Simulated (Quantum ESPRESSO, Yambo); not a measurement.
Two runs on BaTiO3 (P4mm).

The database entry behind the starting cell differs from later determinations by our own check (c/a about 0.6 % short), so it need not match the best structure at ambient conditions.

It takes space group P4mm (No. 99, tetragonal). Conventional cell: a = 4.000 Å, b = 4.000 Å, c = 4.018 Å, α = 90.00°, β = 90.00°, γ = 90.00°. Ba has 12 O at 2.79 to 2.88 Å nearest. Ti has 6 O at 1.85 to 2.17 Å nearest. O has 2 Ti at 1.85 to 2.17 Å and 4 Ba at 2.83 Å nearest. Nearest to O lie 2 Ti at 2.00 Å and 4 Ba at 2.79 to 2.88 Å. Farther neighbours and most contacts between anions are not listed.

```
Ba Ti O
1.0
     3.99980    0.00000    0.00000
     0.00000    3.99980    0.00000
     0.00000    0.00000    4.01800
Ba Ti O
1 1 3
Direct
  0.00000 0.00000 0.00072
  0.50000 0.50000 0.48563
  0.50000 0.50000 0.02534
  0.50000 0.00000 0.51565
  0.00000 0.50000 0.51565
```

Geometry: measured (diffraction); atoms relaxed with PBE. The runs that relaxed it are not among those shown. Spin-orbit coupling is left out unless a run names it.

The first (Yambo, G0W0 on PBE, norm-conserving files, 4×4×4 mesh, 188 bands, screening to 176.9 eV, Godby-Needs plasmon pole) moved the gap on the mesh from 1.84 eV to 3.31 eV.

**Question.** What gap does the second give (Yambo, one-shot Hartree-Fock on PBE, norm-conserving files, 4×4×4 mesh, 188 bands, static)?

13.93 eV, that is +10.62 eV from the first. Without screening, exchange opens the gap far too much.

The 4×4×4 mesh is coarse for this cell, which bears on the long-range parts of exchange and screening.

The many-body steps are scalar-relativistic: spin-orbit coupling is not in them.

Wall times in the study that this comes from, which may hold more runs than are used here (BaTiO3, 5 atoms, cutoff 76 Ry), all on 8 MPI ranks of Intel Xeon 6975P-C (Granite Rapids), shared host:

| program | run | level | k-mesh | bands | screening cutoff | frequencies | wall time |
| --- | --- | --- | --- | --- | --- | --- | --- |
| Quantum ESPRESSO's pw.x | SCF | PBE | 6×6×6 | – | – | – | 9.6 s |
| Quantum ESPRESSO's pw.x | states at fixed density | PBE | 4×4×4 | 432 | – | – | 62 s |

Each time is that of one step. Some steps read the files of earlier runs, which need not all be listed here.

[Paths, hosts, dates, memory and timing lines, banners, echoed tables and standing remarks are left out of the program output.]

[Logs are printed without paths, hosts, clocks, repeated set-up lines and the standing remarks that a program may print on its own settings, such as how far it seeks lower states.]

[Runs of the session that timed out or met a known fault of the program may be left out.]

[Hosts, paths, dates, database ids (printed as entryN), source tags and the programs' standing remarks are cut or masked in the printed files.]

[This study's Quantum ESPRESSO runs used version 7.5.]
